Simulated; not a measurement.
System: GdSi2Ni2, space group I4/mmm.

The structure is tetragonal, space group I4/mmm (No. 139). Conventional cell: a = 3.969 Å, b = 3.969 Å, c = 9.531 Å, α = 90.00°, β = 90.00°, γ = 90.00°. Gd has 10 Si at 3.06 to 3.54 Å and 8 Ni at 3.10 Å nearest. Nearest to Si lie 4 Ni at 2.30 Å and 1 Si at 2.45 Å and 5 Gd at 3.06 to 3.54 Å. Ni has 4 Si at 2.30 Å and 4 Ni at 2.81 Å and 4 Gd at 3.10 Å nearest. Farther neighbours are not listed.

```yaml
crystal:
  lattice:
    - [-1.98452, 1.98452, 4.76532]
    - [1.98452, -1.98452, 4.76532]
    - [1.98452, 1.98452, -4.76532]
  atoms:
    - { symbol: Gd, position: [0.00000, 0.00000, 0.00000] }
    - { symbol: Si, position: [0.62876, 0.62876, 0.00000] }
    - { symbol: Si, position: [0.37124, 0.37124, 0.00000] }
    - { symbol: Ni, position: [0.25000, 0.75000, 0.50000] }
    - { symbol: Ni, position: [0.75000, 0.25000, 0.50000] }
```

Method: PBEsol with U = 7.8 eV on Gd f; plane-wave spin-polarised DFT, collinear, default PAW files, self-consistent single point. Run with cutoff 420 eV, 12×12×12 k-mesh, Fermi-Dirac occupations, smearing width 0.1 eV, initial order ferro +++, supercell matrix ([1, 0, 0], [0, 1, 0], [0, 0, 1]), start orbitals atoms, PAW set soft 2, starting moments 7 0 0 1 1 μB. The run is spin-polarised. Functional: PBEsol with U = 7.8 eV on Gd f. The cell is a computed entry of a database, at its computed volume; whether it is the phase that this substance takes at low temperature was not checked, so the results belong to this structure alone. The 4f shell is half filled, so it carries no orbital moment to first order.

What does the calculation give for the site moment?

By Hund's rule a half-filled 4f shell holds seven parallel spins, so Gd carries about 7 μB. The site moments add up to 7.11 μB, near the cell's 7.24 μB; the rest lies between the atoms. Symmetry leaves 3 kinds of site among the 5 atoms, and equivalent atoms carry values of equal size. Of the site moment by atom, the largest in size is 7.08 μB, on Gd1.

Site moment by atom:

```
atom  site moment (μB)
 Gd1              7.08
 Si2             -0.01
 Si3             -0.01
 Ni4              0.03
 Ni5              0.03
```

Measured cost: 60 s on 4 threads of Arm Neoverse V1, shared host (SCF, PBEsol+U, spin-polarised, GdSi2Ni2, 5 atoms, k-mesh 12×12×12, cutoff 420 eV).

[Logs and program files are shortened in this print: banners, set-up blocks, solver, clock and traceback lines can be left out without a mark of their own.]

[Logs are printed without paths, hosts, clocks, repeated set-up lines and the standing remarks that a program may print on its own settings, such as how far it seeks lower states.]

[Hosts, paths, dates, database ids (printed as entryN), source tags and the programs' standing remarks are cut or masked in the printed files.]

[Where a cell is said to come from a database of computed structures, the database is the Materials Project.]
